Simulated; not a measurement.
# The vacancy V_P (site 1) in CdP2 (Pna2_1) at charge −1, part 2 of 2

How does the lattice of CdP2 (Pna2_1) respond to V_P (site 1) at charge −1, and which states lie at the filling edge? The model is a cell of 24 host atoms with 1 P taken out.

Plane-wave PAW DFT, LDA; relaxation and single points of a defect supercell at fixed charge in a uniform background.

So far: The structure; Relaxing the atoms, LDA.

### Step 3. Single point on the relaxed structure

Level of this step: plane-wave PAW DFT, LDA; single point of a charged defect supercell on the structure relaxed with LDA; PAW set soft_1.

This run also reports how far each state near the gap is spread.

Input file qm1.point/input.yaml:

```yaml
crystal:
  checkpoint: "../qm1.relax.run"
  host: checkpoint
total_charge: -1
basis:
  ecutwfc: 420
  xc_grid: 2
hamiltonian:
  xc: lda
  pseudopotentials: { kind: paw, paw: { folder: soft_1 }, xc_functional: pbe }
kpoints:
  mp_grid: { grid: [2, 2, 2], shift: [0.5, 0.5, 0.5] }
scf:
  occupations: { method: fixed }
  max_iter: 80
output:
  forces: true
  eigenvalues: true
  charged_corrections:
    epsilon: [9.62, 10.11, 10.42]
    static_epsilon: [11.36, 12.08, 11.43]
    defect_position: [0.416733, 0.680085, 0.313739]
  eigenstates: { localisation: true }
  populations: true
  band_densities: [{ bands: [v1, v1] }, { bands: [c1, c1] }]
  write_density: true
  write_potential: true
  volumetric_format: npy
checkpoint:
  write: "../qm1.point.run"
  compress: false
  write_wavefunctions: false
  write_every: 100000
```

On the command line:

```console
$ dft run input.yaml --threads 8 --pin off --max-ram 15073MiB --backend cpu --events-out ev --progress --plain --runs-dir out
```

Numbers of over 12 decimals in the logs are rounded to 6 here.

Log:

```text
[...]
crystal.checkpoint: the structure is that of <dir>, a `relax` run, at its step 10: its result, under lda at a charge of -1 e; 23 atoms read, 0 with a starting moment; no density is read with it (checkpoint.read); crystal.structure_sha256 for this input is
[...]
Crystal: 23 atoms, lattice volume = 531.409 Å³
Basis set: ecut = 420 eV, 10433 PW (Γ), exchange–correlation on 100×150×150 points (8 copies of the dense FFT grid, shifted against one another)
Bands: 142, of which v1, the nominal top of the filled ones, is band 118 counted from 1 (117 counted from 0)
Symmetry: 1 space group operations
[...]
k-points: 4 of 8 (time reversal used)
[...]
SCF iter   1: F=—  HF=-75828.440381 eV  |F-HF|=—  |Δ(HF+E_count)|=         —  Δρ=3.76e-2  dr2=8.74e0  ethr=3.10e-3  ⟨swp⟩=6.0  Hψ=2109  notcnv=0  defer=87
[...]
SCF iter  10: F=-75825.719484 eV  HF=-75825.719484 eV  |F-HF|=1.94e-8  |Δ(HF+E_count)|=   7.20e-8  Δρ=2.32e-6  dr2=4.87e-8  ethr=4.24e-11  ⟨swp⟩=25.5  Hψ=5816  notcnv=0
SCF 1 converged in 10 iterations: F = -75825.719484 eV  dr2 = 4.87e-8
[...]
SCF converged after 10 iterations
Free energy (F): -75825.719484 eV
[...]
Internal energy: -75825.719484 eV  (E = F + TS)
E sigma→0 (E₀):  -75825.719484 eV
Fermi energy:    7.655630 eV
[...]
--- Forces (eV/Å), atoms counted from 1 ---
  atom   1  Cd     0.00298849    -0.00156652     0.00064083
  atom   2  Cd     0.00301790    -0.00473894     0.00203549
  atom   3  Cd    -0.00508690    -0.00251619     0.00185199
  [... 1 atom left out ...]
  atom   5  Cd     0.00165836    -0.00088810     0.00450224
  atom   6  Cd     0.00219178     0.00470111     0.00523726
  atom   7  Cd     0.00113460     0.01736732     0.00125417
  atom   8  Cd     0.00368019    -0.00231162     0.00173410
  [... 4 atoms left out ...]
  atom  13  P     -0.00155863    -0.00509293     0.00882085
  atom  14  P     -0.01197822    -0.00007997    -0.00958615
  [... 1 atom left out ...]
  atom  16  P     -0.01041970    -0.00328709     0.00068210
  atom  17  P     -0.00037736    -0.00906839    -0.00479296
  atom  18  P      0.00021075    -0.00545770     0.00210622
  [... 5 atoms left out ...]
  max |Σ_I F_I| component: 1.14e-5 eV/Å
[...]
F Makov-Payne    = n/a  (the rows are of the electrons' constant alone; dft place-levels tells what screens the charge)
[...]
--- Band table (eV) ---
[...]
[... further k-points left out ...]
--- Löwdin populations: 23 sites ---
  site symbol       q [e]
     0     Cd     18.8081
     1     Cd     18.8109
     2     Cd     18.8656
  [... 1 atom left out ...]
     4     Cd     18.8370
     5     Cd     18.9040
     6     Cd     18.9116
     7     Cd     18.8202
  [... 4 atoms left out ...]
    12      P      5.4179
    13      P      5.4244
  [... 1 atom left out ...]
    15      P      5.8394
    16      P      5.4396
    17      P      5.8069
  [... 5 atoms left out ...]
  spilling = 0.011841 (of n_electrons = 236.000000)
--- Band densities, each state counted as filled ---
  window                                       electrons  max residual (eV)  cut levels
  bands: [v1, v1]                               2.000000             2.8e-9           0
  bands: [c1, c1]                               2.000000             2.7e-4           0
```

The job ended after 9.2 s (8 threads of Arm Neoverse V2, shared host; peak memory 1.6 GiB).

From eigenstates.tsv, first k-point; energies on the run's zero. The participation number counts the atoms that a state is spread over, of 23; bands count from 0.

| spin | band | energy (eV) | occupation | participation | largest share on | share |
| --- | --- | --- | --- | --- | --- | --- |
| both | 112 | 6.372 | 2.00 | 17.2 | P16 | 0.14 |
| both | 113 | 6.663 | 2.00 | 17.0 | P9 | 0.11 |
| both | 114 | 6.811 | 2.00 | 17.0 | P10 | 0.11 |
| both | 115 | 7.023 | 2.00 | 19.2 | P17 | 0.08 |
| both | 116 | 7.206 | 2.00 | 14.5 | P18 | 0.16 |
| both | 117 | 7.649 | 2.00 | 11.3 | P16 | 0.22 |
| both | 118 | 8.797 | 0.00 | 19.5 | Cd6 | 0.10 |
| both | 119 | 9.005 | 0.00 | 20.0 | Cd7 | 0.10 |
| both | 120 | 9.165 | 0.00 | 21.0 | P16 | 0.07 |
| both | 121 | 9.230 | 0.00 | 21.5 | P21 | 0.07 |
| both | 122 | 9.355 | 0.00 | 20.6 | P15 | 0.07 |

Under LDA at the first k-point of a 2×2×2 shifted mesh, the highest filled state is spread over 11 of 23 atoms, and the lowest empty one, 1.15 eV above it, is spread over 20 of 23 atoms.

Valence electrons by atom (Löwdin), nearest atoms first, with the excess over far atoms of the same element, which can also hold differences between inequivalent host sites (the log counts sites from 0):

| atom | distance from the centre (Å) | electrons | excess |
| --- | --- | --- | --- |
| P18 | 1.93 | 5.807 | 0.354 |
| Cd7 | 1.95 | 18.912 | 0.105 |
| P16 | 2.16 | 5.839 | 0.386 |
| Cd6 | 2.90 | 18.904 | 0.098 |
| Cd5 | 3.49 | 18.837 | 0.031 |
| P14 | 3.61 | 5.424 | -0.029 |
| P13 | 3.61 | 5.418 | -0.035 |
| Cd8 | 3.78 | 18.820 | 0.014 |

Smooth density of the highest filled band in the ab plane at fractional z = 0.314, through the centre, with atoms of Cd and P within 0.45 Å of it.

Values in Å⁻³, 13 rows by 16 columns, each cell a mean:
```
0.001 0.002 0.003 0.004 0.003 0.004 0.005 0.005 0.005 0.004 0.002 0.002 0.003 0.003 0.002 0.001
0.000 0.000 0.001 0.002 0.006 0.010 0.008 0.003 0.002 0.003 0.003 0.002 0.001 0.001 0.001 0.001
0.001 0.000 0.001 0.002 0.009 0.023 0.033 0.023 0.008 0.002 0.001 0.001 0.002 0.004 0.006 0.005
0.003 0.003 0.011 0.017 0.010 0.005 0.010 0.013 0.009 0.004 0.002 0.003 0.005 0.008 0.007 0.007
0.002 0.003 0.017 0.051 0.060 0.028 0.005 0.001 0.002 0.003 0.003 0.005 0.008 0.014 0.010 0.002
0.002 0.005 0.009 0.013 0.021 0.019 0.007 0.001 0.000 0.001 0.003 0.003 0.003 0.004 0.004 0.001
0.002 0.005 0.011 0.017 0.014 0.008 0.003 0.001 0.000 0.000 0.001 0.001 0.003 0.003 0.001 0.001
0.001 0.002 0.005 0.006 0.005 0.006 0.005 0.002 0.001 0.000 0.000 0.001 0.001 0.001 0.001 0.001
0.000 0.001 0.001 0.002 0.001 0.004 0.003 0.001 0.001 0.000 0.000 0.000 0.000 0.000 0.000 0.000
0.001 0.001 0.001 0.000 0.001 0.002 0.002 0.002 0.001 0.001 0.000 0.001 0.001 0.001 0.001 0.001
0.003 0.002 0.002 0.001 0.001 0.001 0.001 0.001 0.001 0.001 0.001 0.002 0.004 0.006 0.004 0.003
0.005 0.005 0.002 0.001 0.001 0.001 0.001 0.000 0.000 0.002 0.006 0.009 0.005 0.015 0.016 0.008
0.003 0.003 0.006 0.004 0.003 0.003 0.003 0.002 0.001 0.001 0.003 0.010 0.011 0.006 0.008 0.006
```
Columns run along a (7.4 Å), rows up along b (11.0 Å). Atoms in or near the plane, at fractional coordinates: Cd at (0.33, 0.40), Cd at (0.79, 0.47), P at (0.92, 0.67), P at (0.23, 0.65), P at (0.80, 0.11).

Smooth density of the lowest empty band in the ab plane at fractional z = 0.314, through the centre, with atoms of Cd and P within 0.45 Å of it.

Values in units of 1e-2 Å⁻³, 13 rows by 16 columns, each cell a mean:
```
0.1 0.2 0.2 0.1 0.2 0.2 0.2 0.2 0.2 0.2 0.1 0.1 0.1 0.1 0.1 0.1
0.1 0.2 0.2 0.3 0.5 0.8 1.0 0.7 0.4 0.2 0.2 0.1 0.1 0.1 0.1 0.1
0.1 0.1 0.2 0.3 0.5 0.9 1.3 1.2 0.7 0.4 0.2 0.2 0.2 0.2 0.2 0.1
0.2 0.2 0.4 0.7 0.5 0.4 0.6 0.7 0.7 0.5 0.4 0.3 0.5 0.9 0.4 0.2
0.4 0.3 1.0 2.6 3.5 1.8 0.4 0.3 0.5 0.7 0.7 0.5 0.4 0.7 0.9 0.7
0.3 0.3 0.8 1.6 2.9 2.7 0.9 0.3 0.5 0.9 1.3 0.9 0.4 0.2 0.3 0.5
0.4 0.3 0.3 0.4 0.5 0.6 0.4 0.3 0.4 0.8 1.2 0.8 0.6 0.4 0.3 0.5
0.8 0.7 0.6 0.3 0.3 0.3 0.3 0.3 0.3 0.4 0.6 0.6 0.4 0.2 0.4 0.7
0.9 1.0 1.0 0.7 0.5 0.6 0.3 0.2 0.3 0.3 0.2 0.2 0.1 0.1 0.3 0.6
0.6 0.8 0.9 0.9 0.6 0.4 0.3 0.2 0.2 0.2 0.1 0.1 0.1 0.1 0.2 0.4
0.3 0.4 0.5 0.4 0.3 0.2 0.1 0.1 0.1 0.1 0.3 0.6 0.7 0.4 0.3 0.2
0.2 0.2 0.2 0.1 0.1 0.1 0.1 0.1 0.1 0.2 0.8 1.8 1.4 0.9 0.4 0.2
0.1 0.1 0.3 0.1 0.0 0.0 0.1 0.1 0.1 0.1 0.2 0.6 0.6 0.4 0.2 0.1
```
Columns run along a (7.4 Å), rows up along b (11.0 Å). Atoms in or near the plane, at fractional coordinates: Cd at (0.33, 0.40), Cd at (0.79, 0.47), P at (0.92, 0.67), P at (0.23, 0.65), P at (0.80, 0.11).

Electrostatic potential energy in the ab plane at fractional z = 0.314, through the centre, with atoms of Cd and P within 0.45 Å of it. With pseudopotentials it is smooth inside the atoms' cores, unlike the true potential.

Values in eV, 13 rows by 16 columns, each cell a mean:
```
 10   8   3   2   6   9  11  11  11  10   8   7   7   7   9  10
 12  12  11  11  10   9   8   9  10  10   7   5   6   9  11  12
 10  11  12  12  11  10   9  10  11  11  10   9   8   5   4   7
 -7   7   8   8  10  11  12  12  12  12  12  11   5 -18 -32 -28
-16   0 -13 -24 -14   4  11  12  12  11  10   9   7  -3 -22 -28
  7   7  -5 -23 -24  -4   8  11  11  10   4  -8 -13  -9   0   5
 10  11   9   6   3   6   9  11  11  10   5 -10 -22 -23 -15   2
  9  10   7  -6 -16 -15  -5   7  10  11  10   7   0  -5  -2   6
 11  10   9  -2 -16 -21 -17  -1   9  11  11  11  11  10  10  10
 11  11  11  10   6   2   2   7  10  10  10  11  11  11  11  11
 10   8   9  10  11  11  11  11  11  10   8   4   2   7  10  11
  2  -9 -11  -4   6  11  12  12  12  10   3 -21 -32 -25  -3   7
  4 -11 -18 -16  -3   9  11  12  12  11   8  -3 -20 -25  -8   6
```
Columns run along a (7.4 Å; values clipped at the 3rd and 97th percentile), rows up along b (11.0 Å). Atoms in or near the plane, at fractional coordinates: Cd at (0.33, 0.40), Cd at (0.79, 0.47), P at (0.92, 0.67), P at (0.23, 0.65), P at (0.80, 0.11).

### Step 4. A series in cutoff

Input file qm1.s0/input.yaml:

```yaml
crystal:
  checkpoint: "../qm1.relax.run"
  host: checkpoint
total_charge: -1
basis:
  ecutwfc: 200
  xc_grid: 2
hamiltonian:
  xc: lda
  pseudopotentials: { kind: paw, paw: { folder: soft_1 }, xc_functional: pbe }
kpoints:
  mp_grid: { grid: [2, 2, 2], shift: [0.5, 0.5, 0.5] }
scf:
  occupations: { method: fixed }
  max_iter: 80
output:
  forces: true
  eigenvalues: true
  charged_corrections:
    epsilon: [9.62, 10.11, 10.42]
    static_epsilon: [11.36, 12.08, 11.43]
    defect_position: [0.416733, 0.680085, 0.313739]
checkpoint:
  write: "../qm1.s0.run"
  compress: false
  write_wavefunctions: false
  write_every: 100000
```

Single points on the same structure, on Arm Neoverse V2, shared host:

| setting | threads | energy less the last (eV) | largest force (eV/Å) | SCF cycles | time | peak memory (GiB) |
| --- | --- | --- | --- | --- | --- | --- |
| 200 | 8 | 70.7568 | 0.126 | 10 | 2.9 s | 0.73 |
| 300 | 8 | 0.9716 | 0.030 | 10 | 4.9 s | 1.1 |
| 460 | 8 | 0.0145 | 0.019 | 10 | 9.3 s | 1.8 |
| 600 | 8 | 0.0045 | 0.019 | 10 | 13 s | 2.4 |
| 700 | 8 | 0.0008 | 0.019 | 10 | 16 s | 2.9 |
| 800 | 8 | 0.0000 | 0.019 | 10 | 19 s | 3.5 |

From the caveats of place-levels on the LDA run of this state at a 2×2×2 shifted mesh, each cut to its opening words:

- charge −1: it parts from the run at its places by a charge that spreads by about 2.3 Å along one vector (1.2 Å or more is wide), by its potential at epsilon [9.62, 10.11, [...]
- charge −1: the far atoms show a dipole or second moment of the defect's charge, for which the correction takes or leaves out 0.067 eV: further moments aren't read, and [...]
- charge −1: its displacements don't fall off away from the defect: farther atoms stand 0.077 Å off the host's places

### Step 5. Summary of results

- charge: −1
- total moment: none, the run has no spin polarisation
- energy gained in the first finished relaxation of this state as set up: 0.68 eV, from the randomly displaced start
- largest displacement from the ideal sites: 0.60 Å
- atoms nearest to the centre: P 1.93, Cd 1.95, P 2.16, Cd 2.90, Cd 3.49, P 3.61, P 3.61 Å
- highest filled state at the first k-point: spread over 11 of 23 atoms
- lowest empty state at the first k-point: 1.15 eV above it, spread over 20 of 23 atoms

At charge −1 the cell relaxes by 0.68 eV from its start (a figure that depends in part on that start) in its first finished relaxation; after the last one (LDA) atoms stand up to 0.60 Å from the ideal sites; at the first k-point the highest filled state is spread over 11 of 23 atoms and the lowest empty one lies 1.15 eV above it. place-levels (LDA) holds charge −1 at 0 μB (lowest) and 2 μB (0.77 eV over the lowest), and puts (0/−1) at 0.63 eV above the valence top, with a gap of 1.31 eV. The energy fell by 0.680 eV from the randomly displaced start; against the sites as typed, Cd7 ends farthest off, by 0.60 Å, once the mean shift is taken out. Against a neutral run at the same places, place-levels reads the difference in charge as wide (2.27 Å where it is widest against the cell, wide from 1.20 Å); the carrier so read can be that of either run. Keep in mind: the images are only 7.4 Å apart; LDA makes the gap too small and tends to spread out bound carriers; spin–orbit coupling, which can matter with heavy atoms, is left out.

[Logs are printed without paths, hosts, clocks, repeated set-up lines and the standing remarks that a program may print on its own settings, such as how far it seeks lower states.]

[Hosts, paths, dates, database ids (printed as entryN), source tags and the programs' standing remarks are cut or masked in the printed files.]

[A defect's name tells the site on which it was built; relaxed atoms can leave that site.]

[For some hosts the program warned that the k-mesh of the response run may be too coarse for force constants and the static dielectric constant; such warnings are not shown here.]
